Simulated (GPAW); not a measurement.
## Se K ELNES/XANES of Li2Se (Fm-3m) from DFT

What does one-electron theory with a core hole give for the Se K edge of Li2Se (Fm-3m)?

Method: X-ray absorption from dipole matrix elements to empty bands, plane-wave PAW PBE, in GPAW 26.7.0.

This is a report of a sequence of runs, with most program output left out.

### Step 1. The starting structure

It takes space group Fm-3m (No. 225, cubic). Conventional cell: a = 6.005 Å, b = 6.005 Å, c = 6.005 Å, α = 90.00°, β = 90.00°, γ = 90.00°. Se has 8 Li at 2.60 Å nearest. Li has 4 Se at 2.60 Å nearest. Farther neighbours and most contacts between anions are not listed.

As a file:

```
Se Li
1.0
     0.00000    3.00250    3.00250
     3.00250    0.00000    3.00250
     3.00250    3.00250    0.00000
Se Li
1 2
Cartesian
  0.0000 0.0000 0.0000
  4.5038 4.5038 4.5038
  1.5012 1.5012 1.5012
```

### Step 2. The field without a hole

The ground state comes first: it tells whether the system has a gap, which decides how the excited electron is treated.

Input file scf.py:

```python
import numpy as np
from ase import Atoms
from ase.parallel import parprint, paropen
from gpaw import GPAW, PW, FermiDirac, Mixer, MixerDif, setup_paths
from gpaw.test import gen
setup_paths.insert(0, '.')
gen('Se', name='nch1s', xcname='PBE', corehole=(1, 0, 0), write_xml=True)
from gpaw.mpi import world
world.barrier()

atoms = Atoms('SeLi2',
    cell=[[0, 3.0025, 3.0025],
     [3.0025, 0, 3.0025],
     [3.0025, 3.0025, 0]],
    scaled_positions=[[0, 0, 0],
     [0.75, 0.75, 0.75],
     [0.25, 0.25, 0.25]],
    pbc=True)
atoms.calc = calc = GPAW(legacy_gpaw=True, mode=PW(500, force_complex_dtype=True), xc='PBE', setups={0: 'nch1s'},
    kpts={'size': (7, 7, 7), 'gamma': True}, occupations=FermiDirac(0.05),
    charge=0, mixer=Mixer(0.1, 5, 50), maxiter=150,
    convergence={'density': 0.0001, 'eigenstates': 1e-6}, txt='scf.txt')
energy = atoms.get_potential_energy() + calc.get_reference_energy()
ef = calc.get_fermi_level()
out = dict(energy=energy, fermi=ef, forces=atoms.get_forces().tolist())
parprint(f'all-electron energy {energy:.4f} eV, Fermi level {ef:.4f} eV')
ev = np.array([[calc.get_eigenvalues(k, s) for k in range(len(calc.get_ibz_k_points()))] for s in range(calc.get_number_of_spins())])
out['homo'], out['lumo'], out['counts'] = ev[ev < ef].max(), ev[ev > ef].min(), sorted(set((ev < ef).sum((0, 2)).tolist()))
out['filled'] = (ev[:, 0] < ef).sum(1).tolist()
import json
with paropen('out.json', 'w') as f:
    json.dump(out, f)
```

Launch:

```console
$ OMP_NUM_THREADS=1 mpirun -n 4 gpaw python scf.py
```

Elapsed: 4 s, on 4 MPI ranks of Intel Xeon 6975P-C (Granite Rapids), shared host; peak memory 0.18 GiB; 15 s of CPU time.

The mesh shows a gap of 3.11 eV, so the hole is first treated in a charged cell, without the excited electron.

### Step 3. Spectrum without a core hole, Se atom 1

Without a hole the spectrum is the empty density of states of the right symmetry on the absorber, weighted by matrix elements. It needs only the small cell and serves as the baseline. The data set with a hole of occupation 0 only carries the core orbital.

The absorber has 8 Li at 2.60 Å (cubic, site symmetry m-3m).

Input file xas.py:

```python
import numpy as np
from ase import Atoms
from ase.parallel import parprint, paropen
from gpaw import GPAW, PW, FermiDirac, Mixer, MixerDif, setup_paths
from gpaw.test import gen
setup_paths.insert(0, '.')
gen('Se', name='nch1s', xcname='PBE', corehole=(1, 0, 0), write_xml=True)
from gpaw.mpi import world
world.barrier()

atoms = Atoms('SeLi2',
    cell=[[0, 3.0025, 3.0025],
     [3.0025, 0, 3.0025],
     [3.0025, 3.0025, 0]],
    scaled_positions=[[0, 0, 0],
     [0.75, 0.75, 0.75],
     [0.25, 0.25, 0.25]],
    pbc=True)
atoms.calc = calc = GPAW(legacy_gpaw=True, mode=PW(500, force_complex_dtype=True), xc='PBE', setups={0: 'nch1s'},
    kpts={'size': (7, 7, 7), 'gamma': True}, occupations=FermiDirac(0.02),
    charge=0, mixer=Mixer(0.1, 5, 50), maxiter=150,
    convergence={'density': 0.0001, 'eigenstates': 1e-6}, txt='scf.txt')
energy = atoms.get_potential_energy() + calc.get_reference_energy()
ef = calc.get_fermi_level()
out = dict(energy=energy, fermi=ef, forces=atoms.get_forces().tolist())
parprint(f'all-electron energy {energy:.4f} eV, Fermi level {ef:.4f} eV')
ev = np.array([[calc.get_eigenvalues(k, s) for k in range(len(calc.get_ibz_k_points()))] for s in range(calc.get_number_of_spins())])
out['homo'], out['lumo'], out['counts'] = ev[ev < ef].max(), ev[ev > ef].min(), sorted(set((ev < ef).sum((0, 2)).tolist()))
out['filled'] = (ev[:, 0] < ef).sum(1).tolist()

from ase.units import Ha
from gpaw.xas import dipole_matrix_elements
nb = int(calc.get_number_of_electrons() / 2) + 36
top = nb
nscf = calc.fixed_density(kpts={'size': (6, 6, 6), 'gamma': True},
    convergence={'eigenstates': 1.0}, txt='nscf.txt')
nscf.diagonalize_full_hamiltonian(nbands=nb)
cell = atoms.cell.array
ops = [cell.T @ U.T @ np.linalg.inv(cell.T) for U in nscf.wfs.kd.symmetry.op_scc]
filled = [4]  # bands filled in the ground state, by spin
E = np.arange(-25, 34, 0.1)
fwhm = np.interp(E, [4, 25], [2.33, 3.5])
Y, X, zero, highest = 0, 0, 1e9, 1e9
for spin in range(nscf.get_number_of_spins()):
    wfs = nscf.wfs
    mine = wfs.bd.get_slice()  # this rank's bands
    A = dipole_matrix_elements(wfs.setups[0])
    eps = np.zeros((wfs.kd.nibzkpts, nb))
    d = np.zeros((3, A.shape[1], wfs.kd.nibzkpts, nb), complex)
    for kpt in wfs.kpt_u:
        if kpt.s == spin and 0 in kpt.P_ani:
            eps[kpt.k, mine] = kpt.eps_n * Ha
            d[:, :, kpt.k, mine] = (kpt.weight * wfs.nspins / 2) ** 0.5 * np.inner(A, kpt.P_ani[0])
    world.sum(eps)
    world.sum(d)
    T = np.einsum('amkn,bmkn->abkn', d, d.conj()).real
    T = sum(np.einsum('ai,ijkn,bj->abkn', R, T, R) for R in ops) / len(ops)
    empty = np.ones_like(eps, bool) & (np.arange(nb) >= filled[spin])
    zero, highest = min(zero, eps[empty].min()), min(highest, eps[:, top - 1].min())
    lines = [(eps, T, empty)] if spin == 0 else lines + [(eps, T, empty)]
for eps, T, empty in lines:
    f = np.einsum('aakn->akn', T).reshape(3, -1)
    x = eps.ravel() - zero
    w = np.interp(x, E, fwhm) / 2.35482
    g = np.exp(-0.5 * ((E[:, None] - x) / w) ** 2) / (w * (2 * np.pi) ** 0.5)
    Y = Y + (f * empty.ravel()) @ g.T
    X = X + (f * ~empty.ravel()) @ g.T
out.update(E=E.round(2).tolist(), xas=Y.tolist(), xes=X.tolist(), zero=zero, valid=highest - zero, nk=len(eps), nb=nb)
for i in range(0, len(E), 10):
    parprint(f'{E[i]:7.2f}', *(f'{v:10.3e}' for v in Y[:, i]))
import json
with paropen('out.json', 'w') as f:
    json.dump(out, f)
```

Launch:

```console
$ OMP_NUM_THREADS=1 mpirun -n 4 gpaw python xas.py
```

The job ended after 17 s (4 MPI ranks; peak memory 0.42 GiB; 65 s of CPU time).

The Se K spectrum, Se atom 1, no core hole (energy from the lowest empty level; intensity scaled to a mean of 1 over the first 20 eV):

| E (eV) | intensity |
| --- | --- |
| -2.0 | 0.00 |
| -1.5 | 0.00 |
| -1.0 | 0.01 |
| -0.5 | 0.04 |
| 0.0 | 0.10 |
| 0.5 | 0.19 |
| 1.0 | 0.30 |
| 1.5 | 0.43 |
| 2.0 | 0.57 |
| 2.5 | 0.69 |
| 3.0 | 0.83 |
| 3.5 | 0.98 |
| 4.0 | 1.16 |
| 4.5 | 1.35 |
| 5.0 | 1.54 |
| 5.5 | 1.65 |
| 6.0 | 1.65 |
| 6.5 | 1.57 |
| 7.0 | 1.48 |
| 7.5 | 1.41 |
| 8.0 | 1.33 |
| 8.5 | 1.20 |
| 9.0 | 1.05 |
| 9.5 | 0.95 |
| 10.0 | 0.94 |
| 10.5 | 1.02 |
| 11.0 | 1.14 |
| 11.5 | 1.24 |
| 12.0 | 1.28 |
| 12.5 | 1.24 |
| 13.0 | 1.13 |
| 13.5 | 1.00 |
| 14.0 | 0.90 |
| 14.5 | 0.83 |
| 15.0 | 0.80 |
| 15.5 | 0.79 |
| 16.0 | 0.79 |
| 16.5 | 0.80 |
| 17.0 | 0.83 |
| 17.5 | 0.86 |
| 18.0 | 0.88 |
| 18.5 | 0.87 |
| 19.0 | 0.85 |
| 19.5 | 0.81 |
| 20.0 | 0.78 |
| 20.5 | 0.77 |
| 21.0 | 0.77 |
| 21.5 | 0.79 |
| 22.0 | 0.82 |
| 22.5 | 0.83 |
| 23.0 | 0.83 |
| 23.5 | 0.80 |
| 24.0 | 0.75 |
| 24.5 | 0.68 |
| 25.0 | 0.62 |
| 25.5 | 0.58 |
| 26.0 | 0.58 |
| 26.5 | 0.61 |
| 27.0 | 0.67 |
| 27.5 | 0.74 |
| 28.0 | 0.81 |
| 28.5 | 0.87 |
| 29.0 | 0.91 |
| 29.5 | 0.93 |
| 30.0 | 0.94 |
| 30.5 | 0.93 |
| 31.0 | 0.93 |
| 31.5 | 0.94 |
| 32.0 | 0.95 |

Main maxima below 30 eV (height): 5.8 eV (1.67), 12.0 eV (1.28), 18.2 eV (0.88) and 22.8 eV (0.83). A K edge sees empty p states on the absorber.

The same matrix elements for filled bands give the Se K emission of Se atom 1 (ground-state approximation; energy from the lowest empty level, largest value 1):

| E (eV) | emission |
| --- | --- |
| -24.00 | 0.00 |
| -23.25 | 0.00 |
| -22.50 | 0.00 |
| -21.75 | 0.00 |
| -21.00 | 0.00 |
| -20.25 | 0.00 |
| -19.50 | 0.00 |
| -18.75 | 0.00 |
| -18.00 | 0.00 |
| -17.25 | 0.00 |
| -16.50 | 0.00 |
| -15.75 | 0.00 |
| -15.00 | 0.00 |
| -14.25 | 0.00 |
| -13.50 | 0.00 |
| -12.75 | 0.00 |
| -12.00 | 0.00 |
| -11.25 | 0.00 |
| -10.50 | 0.00 |
| -9.75 | 0.00 |
| -9.00 | 0.00 |
| -8.25 | 0.00 |
| -7.50 | 0.03 |
| -6.75 | 0.13 |
| -6.00 | 0.37 |
| -5.25 | 0.71 |
| -4.50 | 0.97 |
| -3.75 | 0.93 |
| -3.00 | 0.61 |
| -2.25 | 0.26 |
| -1.50 | 0.07 |
| -0.75 | 0.01 |
| 0.00 | 0.00 |
| 0.75 | 0.00 |
| 1.50 | 0.00 |
| 2.25 | 0.00 |
| 3.00 | 0.00 |

Emission maxima: -4.2 eV (1.00).

### Step 4. Supercell without a hole, the energy reference

The photon energy needs a difference of total energies, so the cell and mesh of the coming hole run are first run without a hole.

scf.py: that of step 2 with these lines changed.

```diff
@@ -10,12 +10,21 @@
 
-atoms = Atoms('SeLi2',
-    cell=[[0, 3.0025, 3.0025],
-     [3.0025, 0, 3.0025],
-     [3.0025, 3.0025, 0]],
+atoms = Atoms('Se4Li8',
+    cell=[[0, -6.005, 0],
+     [-6.005, 0, 0],
+     [0, 0, -6.005]],
     scaled_positions=[[0, 0, 0],
+     [0.5, 0, 0.5],
+     [0, 0.5, 0.5],
+     [0.5, 0.5, 0],
+     [0.25, 0.25, 0.25],
+     [0.75, 0.25, 0.75],
+     [0.25, 0.75, 0.75],
+     [0.75, 0.75, 0.25],
      [0.75, 0.75, 0.75],
-     [0.25, 0.25, 0.25]],
+     [0.25, 0.75, 0.25],
+     [0.75, 0.25, 0.25],
+     [0.25, 0.25, 0.75]],
     pbc=True)
 atoms.calc = calc = GPAW(legacy_gpaw=True, mode=PW(500, force_complex_dtype=True), xc='PBE', setups={0: 'nch1s'},
-    kpts={'size': (7, 7, 7), 'gamma': True}, occupations=FermiDirac(0.05),
+    kpts={'size': (3, 3, 3), 'gamma': True}, occupations=FermiDirac(0.02),
     charge=0, mixer=Mixer(0.1, 5, 50), maxiter=150,
```

Launch:

```console
$ OMP_NUM_THREADS=1 mpirun -n 4 gpaw python scf.py
```

Wall time 5.4 s (4 MPI ranks); peak memory 0.25 GiB; 21 s of CPU time.

Reference energy: -266080.764 eV with the cores included.

### Step 5. Spectrum with FCH, Se atom 1

The holes are 6.0 Å apart. In GPAW the data set carries the hole's charge, so charge=0 means a charged cell and charge=-1 a neutral one. The excited electron is left out and a uniform background balances the charge. After the field has converged, empty bands are computed with the density fixed and the dipole matrix elements are summed.

xas.py: that of step 3 with these lines changed.

```diff
@@ -6,3 +6,3 @@
 setup_paths.insert(0, '.')
-gen('Se', name='nch1s', xcname='PBE', corehole=(1, 0, 0), write_xml=True)
+gen('Se', name='fch1s', xcname='PBE', corehole=(1, 0, 1), write_xml=True)
 from gpaw.mpi import world
@@ -10,12 +10,21 @@
 
-atoms = Atoms('SeLi2',
-    cell=[[0, 3.0025, 3.0025],
-     [3.0025, 0, 3.0025],
-     [3.0025, 3.0025, 0]],
+atoms = Atoms('Se4Li8',
+    cell=[[0, -6.005, 0],
+     [-6.005, 0, 0],
+     [0, 0, -6.005]],
     scaled_positions=[[0, 0, 0],
+     [0.5, 0, 0.5],
+     [0, 0.5, 0.5],
+     [0.5, 0.5, 0],
+     [0.25, 0.25, 0.25],
+     [0.75, 0.25, 0.75],
+     [0.25, 0.75, 0.75],
+     [0.75, 0.75, 0.25],
      [0.75, 0.75, 0.75],
-     [0.25, 0.25, 0.25]],
+     [0.25, 0.75, 0.25],
+     [0.75, 0.25, 0.25],
+     [0.25, 0.25, 0.75]],
     pbc=True)
-atoms.calc = calc = GPAW(legacy_gpaw=True, mode=PW(500, force_complex_dtype=True), xc='PBE', setups={0: 'nch1s'},
-    kpts={'size': (7, 7, 7), 'gamma': True}, occupations=FermiDirac(0.02),
+atoms.calc = calc = GPAW(legacy_gpaw=True, mode=PW(500, force_complex_dtype=True), xc='PBE', setups={0: 'fch1s'},
+    kpts={'size': (3, 3, 3), 'gamma': True}, occupations=FermiDirac(0.02),
     charge=0, mixer=Mixer(0.1, 5, 50), maxiter=150,
@@ -32,11 +41,10 @@
 from gpaw.xas import dipole_matrix_elements
-nb = int(calc.get_number_of_electrons() / 2) + 36
-top = nb
-nscf = calc.fixed_density(kpts={'size': (6, 6, 6), 'gamma': True},
-    convergence={'eigenstates': 1.0}, txt='nscf.txt')
-nscf.diagonalize_full_hamiltonian(nbands=nb)
+nb = int(calc.get_number_of_electrons() / 2) + 132
+top, nb = nb, nb + 8 + nb // 12
+nscf = calc.fixed_density(kpts={'size': (3, 3, 3), 'gamma': True}, nbands=nb,
+    convergence={'bands': top, 'eigenstates': 5e-3}, maxiter=60, txt='nscf.txt')
 cell = atoms.cell.array
 ops = [cell.T @ U.T @ np.linalg.inv(cell.T) for U in nscf.wfs.kd.symmetry.op_scc]
-filled = [4]  # bands filled in the ground state, by spin
-E = np.arange(-25, 34, 0.1)
+filled = [16]  # bands filled in the ground state, by spin
+E = np.arange(-6, 34, 0.1)
 fwhm = np.interp(E, [4, 25], [2.33, 3.5])
```

Launch:

```console
$ OMP_NUM_THREADS=1 mpirun -n 4 gpaw python xas.py
```

The job ended after 13 s (4 MPI ranks; peak memory 0.33 GiB).

The Se K spectrum, Se atom 1, full core hole (charged cell) (energy from the lowest empty level; intensity scaled to a mean of 1 over the first 20 eV):

| E (eV) | intensity |
| --- | --- |
| -2.0 | 0.00 |
| -1.0 | 0.02 |
| 0.0 | 0.11 |
| 1.0 | 0.32 |
| 2.0 | 0.64 |
| 3.0 | 1.09 |
| 4.0 | 1.60 |
| 5.0 | 1.91 |
| 6.0 | 1.72 |
| 7.0 | 1.36 |
| 8.0 | 1.03 |
| 9.0 | 0.81 |
| 10.0 | 0.93 |
| 11.0 | 1.19 |
| 12.0 | 1.17 |
| 13.0 | 0.92 |
| 14.0 | 0.77 |
| 15.0 | 0.79 |
| 16.0 | 0.82 |
| 17.0 | 0.81 |
| 18.0 | 0.78 |
| 19.0 | 0.77 |
| 20.0 | 0.83 |
| 21.0 | 0.90 |
| 22.0 | 0.89 |
| 23.0 | 0.80 |
| 24.0 | 0.69 |
| 25.0 | 0.64 |
| 26.0 | 0.73 |
| 27.0 | 0.89 |
| 28.0 | 1.00 |
| 29.0 | 1.01 |
| 30.0 | 0.99 |
| 31.0 | 1.02 |

Main maxima below 30 eV (height): 5.2 eV (1.92), 11.4 eV (1.23), 16.4 eV (0.82) and 21.4 eV (0.91). 

### Step 6. Reference energy of the supercell

The cell and mesh change for the next run, so it gets a reference energy of its own.

scf.py: that of step 4 with these lines changed.

```diff
@@ -10,21 +10,15 @@
 
-atoms = Atoms('Se4Li8',
-    cell=[[0, -6.005, 0],
-     [-6.005, 0, 0],
-     [0, 0, -6.005]],
+atoms = Atoms('Se2Li4',
+    cell=[[0, -3.0025, -3.0025],
+     [0, -3.0025, 3.0025],
+     [-6.005, 0, 0]],
     scaled_positions=[[0, 0, 0],
-     [0.5, 0, 0.5],
-     [0, 0.5, 0.5],
-     [0.5, 0.5, 0],
-     [0.25, 0.25, 0.25],
-     [0.75, 0.25, 0.75],
-     [0.25, 0.75, 0.75],
-     [0.75, 0.75, 0.25],
-     [0.75, 0.75, 0.75],
-     [0.25, 0.75, 0.25],
-     [0.75, 0.25, 0.25],
-     [0.25, 0.25, 0.75]],
+     [0.5, 0.5, 0.5],
+     [0.5, 0, 0.25],
+     [0, 0.5, 0.75],
+     [0.5, 0, 0.75],
+     [0, 0.5, 0.25]],
     pbc=True)
 atoms.calc = calc = GPAW(legacy_gpaw=True, mode=PW(500, force_complex_dtype=True), xc='PBE', setups={0: 'nch1s'},
-    kpts={'size': (3, 3, 3), 'gamma': True}, occupations=FermiDirac(0.02),
+    kpts={'size': (4, 4, 3), 'gamma': True}, occupations=FermiDirac(0.02),
     charge=0, mixer=Mixer(0.1, 5, 50), maxiter=150,
```

Launch:

```console
$ OMP_NUM_THREADS=1 mpirun -n 4 gpaw python scf.py
```

Wall time 4.3 s (4 MPI ranks); peak memory 0.2 GiB; 17 s of CPU time.

### Step 7. Spectrum with FCH, Se atom 1

A smaller cell brings the holes closer; here they are 4.2 Å apart.

Changed against the first core-hole run: supercell atoms from 12 to 6; the field's mesh follows (3×3×3 to 4×4×3).

xas.py: that of step 5 with these lines changed.

```diff
@@ -10,21 +10,15 @@
 
-atoms = Atoms('Se4Li8',
-    cell=[[0, -6.005, 0],
-     [-6.005, 0, 0],
-     [0, 0, -6.005]],
+atoms = Atoms('Se2Li4',
+    cell=[[0, -3.0025, -3.0025],
+     [0, -3.0025, 3.0025],
+     [-6.005, 0, 0]],
     scaled_positions=[[0, 0, 0],
-     [0.5, 0, 0.5],
-     [0, 0.5, 0.5],
-     [0.5, 0.5, 0],
-     [0.25, 0.25, 0.25],
-     [0.75, 0.25, 0.75],
-     [0.25, 0.75, 0.75],
-     [0.75, 0.75, 0.25],
-     [0.75, 0.75, 0.75],
-     [0.25, 0.75, 0.25],
-     [0.75, 0.25, 0.25],
-     [0.25, 0.25, 0.75]],
+     [0.5, 0.5, 0.5],
+     [0.5, 0, 0.25],
+     [0, 0.5, 0.75],
+     [0.5, 0, 0.75],
+     [0, 0.5, 0.25]],
     pbc=True)
 atoms.calc = calc = GPAW(legacy_gpaw=True, mode=PW(500, force_complex_dtype=True), xc='PBE', setups={0: 'fch1s'},
-    kpts={'size': (3, 3, 3), 'gamma': True}, occupations=FermiDirac(0.02),
+    kpts={'size': (4, 4, 3), 'gamma': True}, occupations=FermiDirac(0.02),
     charge=0, mixer=Mixer(0.1, 5, 50), maxiter=150,
@@ -41,5 +35,5 @@
 from gpaw.xas import dipole_matrix_elements
-nb = int(calc.get_number_of_electrons() / 2) + 132
+nb = int(calc.get_number_of_electrons() / 2) + 68
 top, nb = nb, nb + 8 + nb // 12
-nscf = calc.fixed_density(kpts={'size': (3, 3, 3), 'gamma': True}, nbands=nb,
+nscf = calc.fixed_density(kpts={'size': (5, 5, 3), 'gamma': True}, nbands=nb,
     convergence={'bands': top, 'eigenstates': 5e-3}, maxiter=60, txt='nscf.txt')
@@ -47,3 +41,3 @@
 ops = [cell.T @ U.T @ np.linalg.inv(cell.T) for U in nscf.wfs.kd.symmetry.op_scc]
-filled = [16]  # bands filled in the ground state, by spin
+filled = [8]  # bands filled in the ground state, by spin
 E = np.arange(-6, 34, 0.1)
```

Launch:

```console
$ OMP_NUM_THREADS=1 mpirun -n 4 gpaw python xas.py
```

Wall time 8.6 s (4 MPI ranks); peak memory 0.24 GiB; 34 s of CPU time.

These settings depart from the first run's and aren't meant as converged.

Against the first run the r.m.s. difference is 7 %. The highest intensity below 24 eV goes from 5.2 eV (1.92) to 5.6 eV (1.88).

| E (eV) | first run | this run |
| --- | --- | --- |
| -2.0 | 0.00 | 0.00 |
| -0.5 | 0.05 | 0.04 |
| 1.0 | 0.32 | 0.29 |
| 2.5 | 0.85 | 0.76 |
| 4.0 | 1.60 | 1.42 |
| 5.5 | 1.87 | 1.88 |
| 7.0 | 1.36 | 1.41 |
| 8.5 | 0.89 | 0.91 |
| 10.0 | 0.93 | 1.05 |
| 11.5 | 1.22 | 1.20 |
| 13.0 | 0.92 | 0.98 |
| 14.5 | 0.77 | 0.85 |
| 16.0 | 0.82 | 0.81 |
| 17.5 | 0.80 | 0.76 |
| 19.0 | 0.77 | 0.79 |
| 20.5 | 0.87 | 0.87 |
| 22.0 | 0.89 | 0.85 |
| 23.5 | 0.74 | 0.78 |
| 25.0 | 0.64 | 0.68 |
| 26.5 | 0.81 | 0.75 |
| 28.0 | 1.00 | 0.91 |
| 29.5 | 1.00 | 1.02 |
| 31.0 | 1.02 | 1.10 |

(Continued in part 2 of 2.)

[Logs are printed without paths, hosts, clocks, repeated set-up lines and the standing remarks that a program may print on its own settings, such as how far it seeks lower states.]

[Hosts, paths, dates, database ids (printed as entryN), source tags and the programs' standing remarks are cut or masked in the printed files.]

[Lists of maxima count a maximum above −3 eV only where it reaches 4 % of the highest in the window and stands out from its surroundings by 2 % of it (1.5 % where it reaches 55 %); shoulders and weaker maxima are passed over, and of the rest the first, up to two pre-edge ones and the few strongest are named.]
